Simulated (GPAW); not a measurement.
**AgBr (Fm-3m): changed settings of a GW run in GPAW**

A base run on AgBr (Fm-3m), then changed inputs.

Calculated with GPAW 26.7.0; PBE and many-body steps on it, plane waves.

The database entry behind the starting cell differs from later determinations by our own check (about 0.6 % short of the room-temperature cell), so it need not match the best structure at ambient conditions.

### Step 1. Starting point

The structure is cubic, space group Fm-3m (No. 225). The conventional cell has a = 5.740 Å, b = 5.740 Å, c = 5.740 Å, α = 90.00°, β = 90.00°, γ = 90.00°. Nearest to Ag lie 6 Br at 2.87 Å. Nearest to Br lie 6 Ag at 2.87 Å. Farther neighbours and most contacts between anions are not listed.

Coordinates:

```
Ag Br
1.0
     0.00000    2.87015    2.87015
     2.87015    0.00000    2.87015
     2.87015    2.87015    0.00000
Ag Br
1 1
Direct
  0.00000 0.00000 0.00000
  0.50000 0.50000 0.50000
```

The cell and positions come from the Crystallography Open Database and are kept as given unless a step says otherwise.

### Step 2. Base

This step: GPAW 26.7.0; G0W0 on PBE, plane waves, PAW.

Now the one-shot GW correction: screening in the RPA, then the self-energy of the levels asked for.

run.py reads:

```python
import json
import numpy as np
from gpaw.mpi import world
from gpaw.response.g0w0 import G0W0

gw = G0W0('full.gpw',
    filename='gw',
    kpts=[0, 15],
    bands=(10, 14),
    ecut=105,
    nbands=115,
    integrate_gamma='WS',
    ppa=True)
gw.calculate()
res = {mode: {k: v for k, v in r.items() if k != 'sigma_eskwn'}
       for mode, r in gw.all_results.items()}

if world.rank == 0:
    with open('result.json', 'w') as f:
        json.dump(res, f, default=lambda x: x.tolist())
```

The run is started by

```bash
$ mpirun -n 8 gpaw python run.py
```

Numbers of over 12 decimals in the logs are rounded to 6 here.

What it wrote:

```text
Using integrator: PointIntegrator
FrequencyGridDescriptor(from 0.000+0.000j to 0.000+27.211j eV, 2 points)
Nonperiodic BCs:  [False False False]
Using integrator: PointIntegrator
FrequencyGridDescriptor(from 0.000+0.000j to 0.000+27.211j eV, 2 points)
Nonperiodic BCs:  [False False False]
  ___  _ _ _
 |   || | | |
 | | || | | |
 |__ ||_____|
 |___|

BZ k-points: Symmetries present (total): 48

  [... matrices ...]
216 k-points: 6 x 6 x 6 Monkhorst-Pack grid + [1/12,1/12,1/12]
16 k-points in the irreducible part of the Brillouin zone
       k-points in crystal coordinates                weights
   0:     0.00000000    0.00000000    0.00000000          1/216
   1:     0.16666667    0.16666667    0.00000000          6/216
   2:     0.16666667    0.16666667    0.16666667          8/216
   3:     0.33333333    0.16666667    0.16666667         12/216
   4:     0.33333333    0.33333333   -0.33333333         12/216
   5:     0.33333333    0.33333333    0.00000000          6/216
   6:     0.33333333    0.33333333    0.16666667         24/216
   7:     0.33333333    0.33333333    0.33333333          8/216
   8:     0.50000000    0.33333333   -0.33333333         24/216
   9:     0.50000000    0.33333333   -0.16666667         12/216
          ...
  15:     0.50000000    0.50000000    0.50000000          4/216

Distributing spins, k-points and bands (1 x 2 x 4) over 8 processes
Number of blocks: 1

Quasi particle states:
k-points (IBZ indices): [0, 15]
Band range: (10, 14)
  [... matrices ...]
Computational parameters:
Plane wave cut-off: 105 eV
Number of bands: 115
Coulomb cutoff: None
Broadening: 0.1 eV

fxc modes: GW
Kernel: RPA
Using Godby-Needs plasmon-pole approximation:
  Fitting energy: i*E0, E0 = 1.000 Hartree
Summing all q:

Calculating screened Coulomb potential
No Coulomb truncation
FrequencyGridDescriptor(from 0.000+0.000j to 0.000+27.211j eV, 2 points)
Removing empty qpoint cache files...

Calculating chi0 body with:
    Ground state adapter containing:
    Number of spins: 1
    Number of kpoints: 216
    Number of irreducible kpoints: 16
    Number of completely occupied states: 12
    Number of partially occupied states: 12
    Occupied states memory: 1.46484375 M / cpu

    Linear response parametrization:
    q_c: [1.3877787807814457e-17, 1.3877787807814457e-17, 1.3877787807814457e-17]
    Number of frequency points: 2
    Planewave cutoff: 105.0
    Number of bands: 115
    Number of planewaves: 113
    Broadening (eta): 1e-06
    comm.size: 8
    kncomm.size: 8
    blockcomm.size: 1

    Memory estimate of potentially large arrays:
        chi0_wGG: 0.389679 M / cpu
Integrating chi0 body.

Symmetries of q_c:
    Direct symmetries (Uq -> q): 48
    Indirect symmetries (TUq -> q): 0
In total 48 allowed symmetries.

  [... matrices ...]
16 groups of equivalent kpoints. 92.592593% reduction.

Integral kind: response function
Integrating chi0 head and wings.

Symmetries of q_c:
    Direct symmetries (Uq -> q): 48
    Indirect symmetries (TUq -> q): 0
In total 48 allowed symmetries.

  [... matrices ...]
16 groups of equivalent kpoints. 92.592593% reduction.

Integral kind: response function wings

Calculating chi0 body with:
    Ground state adapter containing:
    Number of spins: 1
    Number of kpoints: 216
    Number of irreducible kpoints: 16
    Number of completely occupied states: 12
    Number of partially occupied states: 12
[... the further q-points ...]

Results:
f:      Occupation numbers
eps:     KS-eigenvalues [eV]
vxc:     KS vxc [eV]
exx:     Exact exchange [eV]
sigma:   Self-energies [eV]
dsigma:  Self-energy derivatives
Z:       Renormalization factors
qp:      QP-energies [eV]

k-point 0 (0): (0.000, 0.000, 0.000)                GW
band       f     eps     vxc     exx   sigma  dsigma       Z      qp
                                                                   GW
  10   1.000   2.213 -16.235 -19.686   2.471  -0.237   0.808   1.421
  11   1.000   2.213 -16.235 -19.686   2.471  -0.237   0.808   1.421
  12   0.000   4.828 -12.694  -8.782  -3.461  -0.210   0.827   5.200
  13   0.000  14.096 -13.102  -8.186  -4.288  -0.210   0.826  14.615

k-point 1 (15): (0.500, 0.500, 0.500)                GW
band       f     eps     vxc     exx   sigma  dsigma       Z      qp
                                                                   GW
  10   1.000   4.173 -24.275 -28.441   3.552  -0.254   0.798   3.683
  11   1.000   4.173 -24.275 -28.441   3.552  -0.254   0.798   3.683
  12   0.000   7.885  -9.994  -6.010  -3.765  -0.227   0.815   8.065
  13   0.000  10.753 -16.333 -10.194  -4.856  -0.271   0.787  11.762
```

Run time: 46 s. Hardware: 8 MPI ranks of Intel Xeon Platinum 8488C (Sapphire Rapids), shared host; peak memory 2.4 GiB.

Numbers from this step:

* G0W0 gap on the points computed: 1.517 eV
* least direct G0W0 gap on the computed points: 3.780 eV
* Z at the valence top: 0.7975
* Z at the conduction bottom: 0.8265
* starting gap on the mesh: 0.6548 eV
* k of the valence top: 0.5, 0.5, 0.5
* k of the conduction bottom: 0, 0, 0

The gap on the mesh goes from 0.65 eV to 1.52 eV, a correction of +0.86 eV.

### Step 3. No empty band in the sums

run.py: that of step 2 with these lines changed.

```diff
@@ -9,4 +9,4 @@
     bands=(10, 14),
-    ecut=105,
-    nbands=115,
+    ecut=140,
+    nbands=12,
     integrate_gamma='WS',
```

The run is started by

```bash
$ mpirun -n 8 gpaw python run.py
```

What it wrote:

```text
Using integrator: PointIntegrator
FrequencyGridDescriptor(from 0.000+0.000j to 0.000+27.211j eV, 2 points)
Nonperiodic BCs:  [False False False]
Using integrator: PointIntegrator
FrequencyGridDescriptor(from 0.000+0.000j to 0.000+27.211j eV, 2 points)
Nonperiodic BCs:  [False False False]
  ___  _ _ _
 |   || | | |
 | | || | | |
 |__ ||_____|
 |___|

BZ k-points: Symmetries present (total): 48

  [... matrices ...]
216 k-points: 6 x 6 x 6 Monkhorst-Pack grid + [1/12,1/12,1/12]
16 k-points in the irreducible part of the Brillouin zone
       k-points in crystal coordinates                weights
   0:     0.00000000    0.00000000    0.00000000          1/216
   1:     0.16666667    0.16666667    0.00000000          6/216
   2:     0.16666667    0.16666667    0.16666667          8/216
[...]
9:     0.50000000    0.33333333   -0.16666667         12/216
          ...
  15:     0.50000000    0.50000000    0.50000000          4/216

Distributing spins, k-points and bands (1 x 2 x 4) over 8 processes
Number of blocks: 1

Quasi particle states:
k-points (IBZ indices): [0, 15]
Band range: (10, 14)
  [... matrices ...]
Computational parameters:
Plane wave cut-off: 140 eV
Number of bands: 12
Coulomb cutoff: None
Broadening: 0.1 eV

fxc modes: GW
Kernel: RPA
Using Godby-Needs plasmon-pole approximation:
  Fitting energy: i*E0, E0 = 1.000 Hartree
Summing all q:

Calculating screened Coulomb potential
No Coulomb truncation
FrequencyGridDescriptor(from 0.000+0.000j to 0.000+27.211j eV, 2 points)
Removing empty qpoint cache files...

Calculating chi0 body with:
    Ground state adapter containing:
    Number of spins: 1
    Number of kpoints: 216
    Number of irreducible kpoints: 16
    Number of completely occupied states: 12
[...]
Number of frequency points: 2
    Planewave cutoff: 140.0
    Number of bands: 12
    Number of planewaves: 169
    Broadening (eta): 1e-06
    comm.size: 8
    kncomm.size: 8
    blockcomm.size: 1

    Memory estimate of potentially large arrays:
        chi0_wGG: 0.871613 M / cpu
Integrating chi0 body.

Symmetries of q_c:
    Direct symmetries (Uq -> q): 48
    Indirect symmetries (TUq -> q): 0
In total 48 allowed symmetries.

  [... matrices ...]
16 groups of equivalent kpoints. 92.592593% reduction.

Integral kind: response function
Integrating chi0 head and wings.

Symmetries of q_c:
    Direct symmetries (Uq -> q): 48
    Indirect symmetries (TUq -> q): 0
In total 48 allowed symmetries.

  [... matrices ...]
16 groups of equivalent kpoints. 92.592593% reduction.

Integral kind: response function wings

Calculating chi0 body with:
    Ground state adapter containing:
    Number of spins: 1
    Number of kpoints: 216
    Number of irreducible kpoints: 16
    Number of completely occupied states: 12
    Number of partially occupied states: 12
[... the further q-points ...]

Results:
f:      Occupation numbers
eps:     KS-eigenvalues [eV]
vxc:     KS vxc [eV]
exx:     Exact exchange [eV]
sigma:   Self-energies [eV]
dsigma:  Self-energy derivatives
Z:       Renormalization factors
qp:      QP-energies [eV]

k-point 0 (0): (0.000, 0.000, 0.000)                GW
band       f     eps     vxc     exx   sigma  dsigma       Z      qp
                                                                   GW
  10   1.000   2.213 -16.235 -19.686     nan     nan     nan     nan
  11   1.000   2.213 -16.235 -19.686     nan     nan     nan     nan
  12   0.000   4.828 -12.694  -8.782     nan     nan     nan     nan
[...]
k-point 1 (15): (0.500, 0.500, 0.500)                GW
band       f     eps     vxc     exx   sigma  dsigma       Z      qp
                                                                   GW
[...]
12   0.000   7.885  -9.994  -6.010     nan     nan     nan     nan
  13   0.000  10.753 -16.333 -10.194     nan     nan     nan     nan
```

The job ended after 16 s (8 MPI ranks; peak memory 2.2 GiB; 2.1 min of CPU time).

The run ended normally, though the input holds a fault or crude settings.

The fault put into this input: no empty band in the sums.

### Step 4. The runs together

Times are wall times on 8 MPI ranks of Intel Xeon Platinum 8488C (Sapphire Rapids), shared host, good to a factor of about two.

| run | mesh | bands | screening cutoff (eV) | DFT gap (eV) | gap on the mesh (eV) | direct (eV) | time |
| --- | --- | --- | --- | --- | --- | --- | --- |
| base | 6×6×6 | 115 | 105 | 0.655 | 1.517 | 3.780 | 46 s |

### Step 5. Results

```yaml
base: 1.517 eV
known_limits: not at the basis limit; d shell near the gap, gap tends to lie low; no spin-orbit coupling
```

**Reading.** Bands and cutoff are finite, so the gap is not at the basis limit. The miss can reach some tenths of an eV and take either sign; the mesh is an error of its own. These stock PAW sets were not made for GW; the filled d or f shell of Br lies in the frozen core, which bears on start and correction. In the G0W0 run levels were corrected at 2 k points alone, so a gap called «on the mesh» is the least over those, and an edge elsewhere would be missed. A d shell, filled or nearly so, lies near the gap. One-shot GW converges very slowly in bands there, not always from below, and on a semilocal start the gap tends to come out low; starts rich in exact exchange can overshoot instead. The many-body steps are scalar-relativistic: spin-orbit coupling is not in them.

[Paths, hosts, dates, memory and timing lines, banners, echoed tables and standing remarks are left out of the program output.]

[Logs are printed without paths, hosts, clocks, repeated set-up lines and the standing remarks that a program may print on its own settings, such as how far it seeks lower states.]

[Runs of the session that timed out or met a known fault of the program may be left out.]

[Hosts, paths, dates, database ids (printed as entryN), source tags and the programs' standing remarks are cut or masked in the printed files.]
